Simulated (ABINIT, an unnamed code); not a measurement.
# ZnSe (Stilleite): elastic constants by linear response, part 4 of 4

Wanted: the second derivatives of the energy of ZnSe (Stilleite) by strain, field and displacement.

ABINIT 10.8.3; DFT LDA, scalar-relativistic, plane waves, PseudoDojo norm-conserving pseudopotentials.

So far. Step 6 (Linear response at Γ): The acoustic modes at Γ come out as far as 3.0 cm⁻¹ from zero, where they should vanish, a small numerical error; the Born charges miss their sum rule by 0.0015 e, which is good. Step 7 (Modes with the sum rule): The rule moves no optical mode by more than 0.1 cm⁻¹.

## (9) Finite strains in the unnamed code

Finite strains of the cell give the same constants by another road.

This step: DFT LDA, scalar-relativistic, plane waves, PseudoDojo norm-conserving pseudopotentials (unnamed code).

Input file input.yaml:

```yaml
crystal:
  lattice:
    - [-2.7833084776, 0.0, 2.7833084776]
    - [0.0, 2.7833084776, 2.7833084776]
    - [-2.7833084776, 2.7833084776, 0.0]
  atoms:
    - { symbol: Zn, position: [0.0, 0.0, 0.0] }
    - { symbol: Se, position: [0.25, 0.25, 0.25] }
kpoints:
  mp_grid: { grid: [8, 8, 8] }
hamiltonian:
  xc: lda
  pseudopotentials: { kind: nc, accuracy: standard }
scf:
  occupations: { method: fixed }
output:
  forces: true
  stress: true
  eigenvalues: true
basis:
  ecutwfc: 1306.147
elastic:
  mode: relaxed_ion
```

The run is started by

```console
dft run input.yaml --threads 8 --pin off --max-ram 32768MiB --backend cpu --events-out ev --progress --plain --runs-dir out
```

The program printed:

```text
Engine: dft, aarch64-unknown-linux-gnu
Pseudopotentials: kind: nc
Pseudopotential: Zn, nc, valence charge 20, recommended cutoff 1142.878222 eV (normal), Zn.nc.paw (PseudoDojo's, or run here from an input of PseudoDojo's; its table is named by hamiltonian.pseudopotentials.accuracy)
Pseudopotential: Se, nc, valence charge 16, recommended cutoff 1170.089609 eV (normal), Se.nc.paw (PseudoDojo's, or run here from an input of PseudoDojo's; its table is named by hamiltonian.pseudopotentials.accuracy)
Functional definition: SPW92
  exchange = slater_x
  correlation = pw_c
Crystal: 2 atoms, lattice volume = 43.124 Å³
Basis set: ecut = 1306.147 eV, 4645 PW (Γ)
Bands: 22, of which v1, the nominal top of the filled ones, is band 18 counted from 1 (17 counted from 0)
Symmetry: 24 space group operations
Space group: F-43m (ITA 216), of the structure as read, at distance tolerance 3.5e-5 Å
k-points: 29 of 512 (time reversal used)
Non-local potential: Zn, projectors of the file, l = 0: 2, l = 1: 2, l = 2: 2
Non-local potential: Se, projectors of the file, l = 0: 2, l = 1: 2, l = 2: 2
Initial density: superposition of atomic densities (chi_scale 0.1, normalization cell, long waves kept (reshape's long-wave potential 0.00 eV rms))
Initial wavefunctions: pseudopotential atomic-orbital guess
Functional: x = slater, c = lda
SCF iter   1: F=—  HF=-8985.108220 eV  |F-HF|=—  |Δ(HF+E_count)|=         —  Δρ=9.48e-2  dr2=3.10e0  ethr=3.10e-3  ⟨swp⟩=4.9  Hψ=2514  notcnv=0  defer=53
preconditioner: auto → none  [insulator: Δε(μ)=0.972 eV  Ē_g=13.444 eV  n_scr=14 (ndim 8)  ℏωp=24.0 eV  f_vac=0.112  ε∞_Penn≈4.2]
SCF iter   2: F=—  HF=-8984.020531 eV  |F-HF|=—  |Δ(HF+E_count)|=    1.09e0  Δρ=3.40e-2  dr2=3.37e-1  ethr=3.10e-3  ⟨swp⟩=3.3  Hψ=1718  notcnv=0  defer=36
SCF iter   3: F=—  HF=-8983.913799 eV  |F-HF|=—  |Δ(HF+E_count)|=   1.07e-1  Δρ=1.07e-2  dr2=2.22e-2  ethr=9.37e-4  ⟨swp⟩=3.0  Hψ=1124  notcnv=0  defer=53
SCF iter   4: F=—  HF=-8983.906662 eV  |F-HF|=—  |Δ(HF+E_count)|=   7.14e-3  Δρ=2.99e-3  dr2=1.73e-3  ethr=6.17e-5  ⟨swp⟩=2.8  Hψ=1315  notcnv=0  defer=53
SCF iter   5: F=—  HF=-8983.906018 eV  |F-HF|=—  |Δ(HF+E_count)|=   6.45e-4  Δρ=6.97e-4  dr2=5.84e-5  ethr=4.80e-6  ⟨swp⟩=2.4  Hψ=1189  notcnv=0  defer=53
SCF iter   6: F=—  HF=-8983.905988 eV  |F-HF|=—  |Δ(HF+E_count)|=   2.96e-5  Δρ=1.40e-4  dr2=4.58e-6  ethr=1.62e-7  ⟨swp⟩=2.9  Hψ=1164  notcnv=0  defer=53
SCF iter   7: F=—  HF=-8983.906020 eV  |F-HF|=—  |Δ(HF+E_count)|=   3.18e-5  Δρ=3.24e-5  dr2=2.53e-7  ethr=1.27e-8  ⟨swp⟩=2.0  Hψ=796  notcnv=0  defer=38
SCF iter   8: F=—  HF=-8983.905819 eV  |F-HF|=—  |Δ(HF+E_count)|=   2.01e-4  Δρ=1.63e-6  dr2=4.01e-10  ethr=7.02e-10  ⟨swp⟩=2.0  Hψ=870  notcnv=0  defer=25
SCF iter   9: F=—  HF=-8983.905819 eV  |F-HF|=—  |Δ(HF+E_count)|=  3.64e-12  Δρ=2.14e-7  dr2=7.89e-12  ethr=1.11e-12  ⟨swp⟩=2.4  Hψ=1171  notcnv=0  defer=25
SCF iter  10: F=—  HF=-8983.905819 eV  |F-HF|=—  |Δ(HF+E_count)|=  3.64e-12  Δρ=3.64e-8  dr2=1.25e-13  ethr=2.19e-14 (applied; sched 1.00e-12)  ⟨swp⟩=2.0  Hψ=1044  notcnv=0  defer=25
SCF iter  11: F=-8983.905819 eV  HF=-8983.905819 eV  |F-HF|=0.00e0  |Δ(HF+E_count)|=    0.00e0  Δρ=2.95e-9  dr2=1.40e-15  ethr=1.00e-12  ⟨swp⟩=6.1  Hψ=2795  notcnv=0
SCF 1 converged in 11 iterations: F = -8983.905819 eV  dr2 = 1.40e-15
Crystal: 2 atoms, lattice volume = 42.951 Å³
Basis set: ecut = 1306.147 eV, 4637 PW (Γ)
Symmetry: 8 space group operations
k-points: 59 of 512 (time reversal used)
Initial density: handed on by an earlier stage of this run
Initial wavefunctions: those handed on with the density
iter 1 solved again at ethr=7.03e-8 eV; its pass at ethr=3.10e-3 eV (dr2=2.53e-5 eV) is discarded
SCF iter   1: F=—  HF=-8983.905822 eV  |F-HF|=—  |Δ(HF+E_count)|=         —  Δρ=2.95e-4  dr2=2.78e-5  ethr=7.03e-8  ⟨swp⟩=3.0  Hψ=7449  notcnv=0  defer=116
preconditioner: auto → none  [insulator: Δε(μ)=1.255 eV  Ē_g=12.166 eV  n_scr=14 (ndim 8)  ℏωp=24.0 eV  f_vac=0.157  ε∞_Penn≈4.9]
SCF iter   2: F=—  HF=-8983.905830 eV  |F-HF|=—  |Δ(HF+E_count)|=   8.01e-6  Δρ=1.54e-4  dr2=4.21e-6  ethr=7.03e-8  ⟨swp⟩=2.0  Hψ=1827  notcnv=0  defer=97
SCF iter   3: F=—  HF=-8983.905805 eV  |F-HF|=—  |Δ(HF+E_count)|=   2.55e-5  Δρ=6.06e-5  dr2=7.30e-7  ethr=1.17e-8  ⟨swp⟩=2.0  Hψ=1762  notcnv=0  defer=15
SCF iter   4: F=—  HF=-8983.905608 eV  |F-HF|=—  |Δ(HF+E_count)|=   1.97e-4  Δρ=1.09e-5  dr2=1.79e-8  ethr=2.03e-9  ⟨swp⟩=2.0  Hψ=1755  notcnv=0  defer=5
SCF iter   5: F=—  HF=-8983.905608 eV  |F-HF|=—  |Δ(HF+E_count)|=   3.29e-9  Δρ=3.23e-6  dr2=1.13e-9  ethr=4.97e-11  ⟨swp⟩=2.0  Hψ=2277  notcnv=0  defer=5
SCF iter   6: F=—  HF=-8983.905608 eV  |F-HF|=—  |Δ(HF+E_count)|=  3.09e-11  Δρ=2.24e-7  dr2=5.62e-12  ethr=3.13e-12  ⟨swp⟩=2.5  Hψ=2356  notcnv=0  defer=5
SCF iter   7: F=-8983.905608 eV  HF=-8983.905608 eV  |F-HF|=3.64e-12  |Δ(HF+E_count)|=  1.82e-12  Δρ=2.15e-8  dr2=6.76e-14  ethr=1.00e-12  ⟨swp⟩=4.0  Hψ=5633  notcnv=0
SCF 2 converged in 7 iterations: F = -8983.905608 eV  dr2 = 6.76e-14
Crystal: 2 atoms, lattice volume = 43.296 Å³
iter 1 solved again at ethr=2.13e-11 eV; its pass at ethr=3.10e-3 eV (dr2=7.68e-9 eV) is discarded
SCF iter   1: F=—  HF=-8983.905609 eV  |F-HF|=—  |Δ(HF+E_count)|=         —  Δρ=3.71e-6  dr2=1.34e-9  ethr=2.13e-11  ⟨swp⟩=3.1  Hψ=6715  notcnv=0  defer=66
preconditioner: auto → none  [insulator: Δε(μ)=1.228 eV  Ē_g=12.120 eV  n_scr=14 (ndim 8)  ℏωp=23.9 eV  f_vac=0.160  ε∞_Penn≈4.9]
SCF iter   2: F=—  HF=-8983.905609 eV  |F-HF|=—  |Δ(HF+E_count)|=  3.64e-12  Δρ=1.74e-6  dr2=2.84e-10  ethr=3.71e-12  ⟨swp⟩=1.0  Hψ=1299  notcnv=0  defer=66
SCF iter   3: F=—  HF=-8983.905609 eV  |F-HF|=—  |Δ(HF+E_count)|=  4.37e-11  Δρ=2.69e-7  dr2=1.50e-11  ethr=7.88e-13 (applied; sched 1.00e-12)  ⟨swp⟩=2.0  Hψ=2275  notcnv=0  defer=66
SCF iter   4: F=—  HF=-8983.905609 eV  |F-HF|=—  |Δ(HF+E_count)|=  7.28e-12  Δρ=7.88e-8  dr2=1.00e-12  ethr=4.16e-14 (applied; sched 1.00e-12)  ⟨swp⟩=2.0  Hψ=2306  notcnv=0  defer=66
SCF iter   5: F=-8983.905609 eV  HF=-8983.905609 eV  |F-HF|=1.82e-12  |Δ(HF+E_count)|=  1.82e-12  Δρ=1.89e-8  dr2=7.05e-14  ethr=1.00e-12  ⟨swp⟩=5.0  Hψ=5190  notcnv=0
SCF 3 converged in 5 iterations: F = -8983.905609 eV  dr2 = 7.05e-14
Crystal: 2 atoms, lattice volume = 43.210 Å³
SCF iter   1: F=—  HF=-8983.905766 eV  |F-HF|=—  |Δ(HF+E_count)|=         —  Δρ=3.06e-7  dr2=1.55e-12  ethr=1.00e-12  ⟨swp⟩=8.7  Hψ=8117  notcnv=0  defer=87
preconditioner: auto → none  [insulator: Δε(μ)=1.239 eV  Ē_g=12.131 eV  n_scr=14 (ndim 8)  ℏωp=24.0 eV  f_vac=0.159  ε∞_Penn≈4.9]
[...]
relax step   3: F+E_penalty+E_count = -8983.90572591 eV  Δ(F+E_penalty+E_count) = -1.525e-5 eV  max|allowed force component| = 6.686e-7 eV/Å  Δτ_max = 0.0011 Å  (8 SCF iters, accepted)
[...]
relax step   1: F+E_penalty+E_count = -8983.90578287 eV  Δ(F+E_penalty+E_count) = +0.000e0 eV  max|allowed force component| = 1.267e-2 eV/Å  Δτ_max = 0.0000 Å  (9 SCF iters, accepted)
[...]
relax step   2: F+E_penalty+E_count = -8983.90579563 eV  Δ(F+E_penalty+E_count) = -1.277e-5 eV  max|allowed force component| = 3.752e-7 eV/Å  Δτ_max = 0.0010 Å  (8 SCF iters, accepted)
[...]
relax step   1: F+E_penalty+E_count = -8983.90578287 eV  Δ(F+E_penalty+E_count) = +0.000e0 eV  max|allowed force component| = 1.267e-2 eV/Å  Δτ_max = 0.0000 Å  (9 SCF iters, accepted)
[...]
relax step   2: F+E_penalty+E_count = -8983.90579563 eV  Δ(F+E_penalty+E_count) = -1.277e-5 eV  max|allowed force component| = 2.073e-8 eV/Å  Δτ_max = 0.0010 Å  (8 SCF iters, accepted)
[...]
relax step   1: F+E_penalty+E_count = -8983.90567484 eV  Δ(F+E_penalty+E_count) = +0.000e0 eV  max|allowed force component| = 2.534e-2 eV/Å  Δτ_max = 0.0000 Å  (10 SCF iters, accepted)
iter 1 solved again at ethr=7.38e-8 eV; its pass at ethr=3.10e-3 eV (dr2=2.66e-5 eV) is discarded
SCF iter   1: F=—  HF=-8983.905929 eV  |F-HF|=—  |Δ(HF+E_count)|=         —  Δρ=4.35e-4  dr2=3.21e-5  ethr=7.38e-8  ⟨swp⟩=3.0  Hψ=10000  notcnv=0  defer=190
SCF iter   2: F=—  HF=-8983.905936 eV  |F-HF|=—  |Δ(HF+E_count)|=   6.92e-6  Δρ=1.41e-4  dr2=1.64e-6  ethr=7.38e-8  ⟨swp⟩=2.1  Hψ=3410  notcnv=0  defer=178
SCF iter   3: F=—  HF=-8983.905726 eV  |F-HF|=—  |Δ(HF+E_count)|=   2.10e-4  Δρ=4.70e-5  dr2=1.51e-7  ethr=4.57e-9  ⟨swp⟩=2.0  Hψ=2611  notcnv=0  defer=111
SCF iter   4: F=—  HF=-8983.905726 eV  |F-HF|=—  |Δ(HF+E_count)|=   5.05e-8  Δρ=6.10e-6  dr2=3.34e-9  ethr=4.20e-10  ⟨swp⟩=2.6  Hψ=3458  notcnv=0  defer=111
SCF iter   5: F=—  HF=-8983.905726 eV  |F-HF|=—  |Δ(HF+E_count)|=  9.90e-10  Δρ=1.20e-6  dr2=2.08e-10  ethr=9.28e-12  ⟨swp⟩=2.0  Hψ=3487  notcnv=0  defer=111
SCF iter   6: F=—  HF=-8983.905726 eV  |F-HF|=—  |Δ(HF+E_count)|=  3.46e-11  Δρ=4.81e-7  dr2=5.85e-11  ethr=5.77e-13 (applied; sched 1.00e-12)  ⟨swp⟩=2.0  Hψ=3706  notcnv=0  defer=111
SCF iter   7: F=—  HF=-8983.905726 eV  |F-HF|=—  |Δ(HF+E_count)|=  1.46e-11  Δρ=9.88e-8  dr2=8.63e-13  ethr=1.62e-13 (applied; sched 1.00e-12)  ⟨swp⟩=2.0  Hψ=2850  notcnv=0  defer=111
SCF iter   8: F=-8983.905726 eV  HF=-8983.905726 eV  |F-HF|=0.00e0  |Δ(HF+E_count)|=  3.64e-12  Δρ=1.81e-8  dr2=4.32e-14  ethr=1.00e-12  ⟨swp⟩=5.0  Hψ=8360  notcnv=0
SCF 17 converged in 8 iterations: F = -8983.905726 eV  dr2 = 4.32e-14
relax step   2: F+E_penalty+E_count = -8983.90572591 eV  Δ(F+E_penalty+E_count) = -5.107e-5 eV  max|allowed force component| = 1.442e-6 eV/Å  Δτ_max = 0.0020 Å  (8 SCF iters, accepted)
iter 1 solved again at ethr=1.00e-12 eV; its pass at ethr=3.10e-3 eV (dr2=3.63e-12 eV) is discarded
SCF iter   1: F=—  HF=-8983.905726 eV  |F-HF|=—  |Δ(HF+E_count)|=         —  Δρ=1.77e-8  dr2=4.09e-14  ethr=1.00e-12  ⟨swp⟩=2.1  Hψ=9507  notcnv=0  defer=3
SCF iter   2: F=-8983.905726 eV  HF=-8983.905726 eV  |F-HF|=0.00e0  |Δ(HF+E_count)|=  3.64e-12  Δρ=8.10e-9  dr2=5.71e-15  ethr=1.00e-12  ⟨swp⟩=5.5  Hψ=8148  notcnv=0
SCF 18 converged in 2 iterations: F = -8983.905726 eV  dr2 = 5.71e-15
SCF converged after 11 iterations
Free energy (F): -8983.905819 eV
Harris-Foulkes:  -8983.905819 eV  (|F-HF|=0.00e0)
Internal energy: -8983.905819 eV  (E = F + TS)
E sigma→0 (E₀):  -8983.905819 eV
Fermi energy:    8.915916 eV
--- Per-component energies (eV) ---
  E_band       = -983.076747
  E_kinetic    = 4639.623537
  E_local      = -8464.139964  (includes V_loc(G=0)·N_el)
  E_nonlocal   = -2692.362951
  E_hartree    = 3339.456684
  E_xc         = -1252.565084
  E_vxc        = -1145.110739  (∫ρ·V_xc dr)
  E_ewald      = -4553.918041
  E_smearing   = -0.000000  (= −TS)
  E_closure    = -0.000000  (closes the sum)
  Σ components = -8983.905819   (vs F -8983.905819, Δ=0.00e0)
--- Forces (eV/Å), atoms counted from 1 ---
  atom   1  Zn    -0.00000000    -0.00000000     0.00000000
  atom   2  Se     0.00000000     0.00000000    -0.00000000
  max |Σ_I F_I| component: 3.70e-17 eV/Å
--- Stress (GPa, compression-positive) ---
       -0.000146      -0.000000       0.000000
        0.000000      -0.000146       0.000000
        0.000000       0.000000      -0.000146
  P = ⅓ Tr σ = -0.0001 GPa (-0.001 kbar)
--- Band table (eV; the first three rows and the last of 29) ---
  k-point 0: bands = [... 14 lower, 2.4739, 8.9159, 8.9159, 8.9159, 10.1654, 14.6180, 14.6180, 14.6180]
  k-point 1: bands = [... 14 lower, 2.4721, 7.5013, 8.7464, 8.7464, 11.1921, 14.5718, 14.8915, 14.8915]
  k-point 2: bands = [... 14 lower, 2.4736, 5.6621, 8.3882, 8.3882, 11.6117, 15.2883, 15.2883, 15.4782]
  k-point 28: bands = [... 14 lower, 2.8193, 3.9006, 5.8927, 5.9599, 14.2681, 14.6112, 15.8522, 16.4825]
--- Elastic constants: 2 strain directions × 4 members + reference (group order 24) ---
  dense FFT box of the reference and of every strained cell: 48×48×48
  strains applied: 11, 23; error gains: componentwise 1.00 (the most a stress slope's error grows in a printed constant), spectral 1.73 (1 for all six strains in a standard setting)
  C = ∂σ_k/∂η_j (tension-positive GPa; Voigt order 11 22 33 23 13 12):
        97.603     58.877     58.877      0.000     -0.000      0.000
        58.877     97.603     58.877      0.000     -0.000      0.000
        58.877     58.877     97.603      0.000     -0.000      0.000
        -0.000      0.000      0.000     43.012      0.000     -0.000
        -0.000     -0.000      0.000     -0.000     43.012      0.000
         0.000     -0.000      0.000     -0.000      0.000     43.012
  reference stress σ⁰ (GPa):      0.000      0.000      0.000     -0.000     -0.000      0.000
  C* (energy form; C + prestress term) asymmetry max|C*_kj − C*_jk| = 1.421e-14 GPa — a small one proves nothing (zero by symmetry where the batch's group is 432, −43m or m−3m); a large one is finite-difference/SCF noise where every solve meets its electron count
  moduli (Voigt/Reuss/Hill, GPa): K = 71.79/71.79/71.79   G = 33.55/28.90/31.22   E = 81.81   ν = 0.310
  mechanically stable: yes (min eigenvalue of sym C = 38.73 GPa)
  strain η (Voigt 11):  stress-route row diagonal C_11 = 97.60 GPa, energy-path curvature d²(F+E_count+ΔE)/dδ²/Ω₀ = 97.60 GPa
    cells at ±δ against ±2δ: C31 58.88 and 58.88 GPa, apart by 0.00 % of the column's largest entry
         δ    σ_11 (GPa)             F (eV)   n_scf  n_hpsi   n_pw
    -4.000e-3      -0.3922       -8983.9056081       7   23668   4637   relax 0 steps, max|allowed force component| 5.55e-17 eV/Å
    -2.000e-3      -0.1955       -8983.9057663       3   16135   4645   relax 0 steps, max|allowed force component| 7.63e-17 eV/Å
     2.000e-3       0.1949       -8983.9057660       3   15950   4656   relax 0 steps, max|allowed force component| 6.25e-17 eV/Å
     4.000e-3       0.3887       -8983.9056088       5   18393   4680   relax 0 steps, max|allowed force component| 8.33e-17 eV/Å
  strain η (Voigt 23):  stress-route row diagonal C_44 = 43.01 GPa, energy-path curvature d²(F+E_count+ΔE)/dδ²/Ω₀ = 43.00 GPa
    cells at ±δ against ±2δ: C44 43.01 and 43.01 GPa, apart by 0.00 % of the column's largest entry
         δ    σ_23 (GPa)             F (eV)   n_scf  n_hpsi   n_pw
    -4.000e-3      -0.1721       -8983.9057259       2   18572   4647   relax 3 steps, max|allowed force component| 6.69e-7 eV/Å
    -2.000e-3      -0.0860       -8983.9057956       2   18540   4646   relax 2 steps, max|allowed force component| 3.75e-7 eV/Å
     2.000e-3       0.0860       -8983.9057956       2   18550   4646   relax 2 steps, max|allowed force component| 2.07e-8 eV/Å
     4.000e-3       0.1721       -8983.9057259       2   18626   4647   relax 2 steps, max|allowed force component| 1.44e-6 eV/Å
```

It took 44 s on 8 threads of Arm Neoverse V2, shared host; peak memory 0.72 GiB; 5.6 min of CPU time.

This step gave:

```yaml
pressure: -1.46e-4 GPa
gap_on_the_k_mesh: 1.249 eV
```

The Voigt bulk modulus by finite strains is 71.79 GPa.

## (10) Side by side

The two runs side by side. Further quantities:

```
 quantity  ABINIT  unnamed
C11 (GPa)   97.53    97.6
C12 (GPa)   58.87   58.88
C13 (GPa)   58.87   58.88
C22 (GPa)   97.53    97.6
C23 (GPa)   58.87   58.88
C33 (GPa)   97.53    97.6
C44 (GPa)   42.98   43.01
C55 (GPa)   42.98   43.01
C66 (GPa)   42.98   43.01
```

## (11) Outcome

| Item | Value |
| --- | --- |
| space group after relaxation | F-43m |
| volume per atom | 21.6 Å³ |
| highest optical zone-centre mode (no LO-TO term) | 218.7 cm⁻¹ |
| highest mode moved by the LO-TO term | 253.5 cm⁻¹ |
| mean high-frequency dielectric constant | 7.52 |
| largest Born charge in size (third of the trace) | 1.97 e |
| mean static dielectric constant | 10.1 |
| C11, C33, C44, C12 (relaxed ions) | 97.53, 97.53, 42.98, 58.87 GPa |
| imaginary optical modes at the zone centre (no q mesh in this session) | none |

**Reading.** ZnSe (Stilleite) has a bulk modulus of 71.76 GPa (Voigt mean, relaxed ions). Its largest piezoelectric constant is 0.029 C/m² in size. At the LDA level the optical modes of ZnSe (Stilleite) at the zone centre (no LO-TO term) lie at 219 cm⁻¹. Along the directions run, the highest mode that the macroscopic field moves lies at 253 cm⁻¹. Lattice motion raises the mean dielectric constant from 7.516 to 10.10. Letting the ions relax under strain lowers the stiffness by up to 24 GPa. Strain response and finite strains agree within 0.1 % of the largest constant. The Born charge of Zn is 1.967 e against a formal charge of +2, close to the ionic value. The Lyddane-Sachs-Teller relation holds: (ωLO/ωTO)² is 1.34 and ε₀/ε∞ is 1.34. These are harmonic frequencies at zero temperature: anharmonic shifts and linewidths and thermal expansion are left out. The relaxed cell is 5 % smaller in volume than the measured one, and all results belong to that cell.

[Host names and launcher messages were left out of these logs when they were recorded.]

[Logs are printed without paths, hosts, clocks, repeated set-up lines and the standing remarks that a program may print on its own settings, such as how far it seeks lower states.]

[Hosts, paths, dates, database ids (printed as entryN), source tags and the programs' standing remarks are cut or masked in the printed files.]
